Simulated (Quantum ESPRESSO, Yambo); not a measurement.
A series of runs on GaN (F-43m).

```
Ga N
1.0
     0.00000    2.25350    2.25350
     2.25350    0.00000    2.25350
     2.25350    2.25350    0.00000
Ga N
1 1
Direct
  0.00000 0.00000 0.00000
  0.75000 0.75000 0.75000
```

The cell and positions are those that the Materials Project relaxed with its own functionals (PBE, PBE+U or r2SCAN), kept fixed. This is not the form that GaN usually takes at ambient conditions.

G0W0 on PBE (4×4×4 mesh, Godby-Needs plasmon pole) with the screening cutoff raised and the other setting held. Program: Yambo 5.3.0.

```tsv
run	1000 × cutoff^(−3/2) (eV^(−3/2))	G0W0 gap (eV)
81 bands, screening to 442.2 eV	0.1075	2.547
81 bands, screening to 353.7 eV	0.1503	2.540
81 bands, screening to 142.9 eV	0.5854	2.534
81 bands, screening to 88.4 eV	1.203	2.504
```

Q: Fit the values against 1000 × cutoff^(−3/2) by a straight line and predict the withheld run, 81 bands, screening to 285.7 eV (1000 × cutoff^(−3/2) = 0.2071). How good is the prediction?

Least squares: the means are x = 0.5116 and y = 2.531 eV; Σ(x − x̄)(y − ȳ) = -0.02796 and Σ(x − x̄)² = 0.7775, so the slope is -0.03596.

G0W0: 2.550 −0.0360 x eV, with an r.m.s. residual of 0.004 eV. It predicts 2.542 eV; the run gave 2.539 eV, a miss of −0.003 eV, 7 % of the range of the series. The prediction is good.

With all rows in place the slope between neighbours lies between -0.1502 and -0.01183, so the series is no line and its intercept is not to be trusted; the two rows nearest to it give 2.563 eV.

Bands and cutoff are coupled, so one setting never gives the basis limit.

Limits: not at the basis limit; no spin-orbit coupling; coarse k mesh.

Wall times in the study that this comes from, which may hold more runs than are used here (PBE, GaN, 2 atoms, cutoff 104 Ry), all on 4 MPI ranks of Arm Neoverse V1, shared host:

| program | run | k-mesh | bands | wall time |
| --- | --- | --- | --- | --- |
| Quantum ESPRESSO's pw.x | SCF | 8×8×8 | – | 7.4 s |
| Quantum ESPRESSO's pw.x | states at fixed density | 4×4×4 | 283 | 19 s |

Each time is that of one step. Some steps read the files of earlier runs, which need not all be listed here.

[Paths, hosts, dates, memory and timing lines, banners, echoed tables and standing remarks are left out of the program output.]

[Logs are printed without paths, hosts, clocks, repeated set-up lines and the standing remarks that a program may print on its own settings, such as how far it seeks lower states.]

[Runs of the session that timed out or met a known fault of the program may be left out.]

[Hosts, paths, dates, database ids (printed as entryN), source tags and the programs' standing remarks are cut or masked in the printed files.]

[This study's Quantum ESPRESSO runs used version 7.5.]
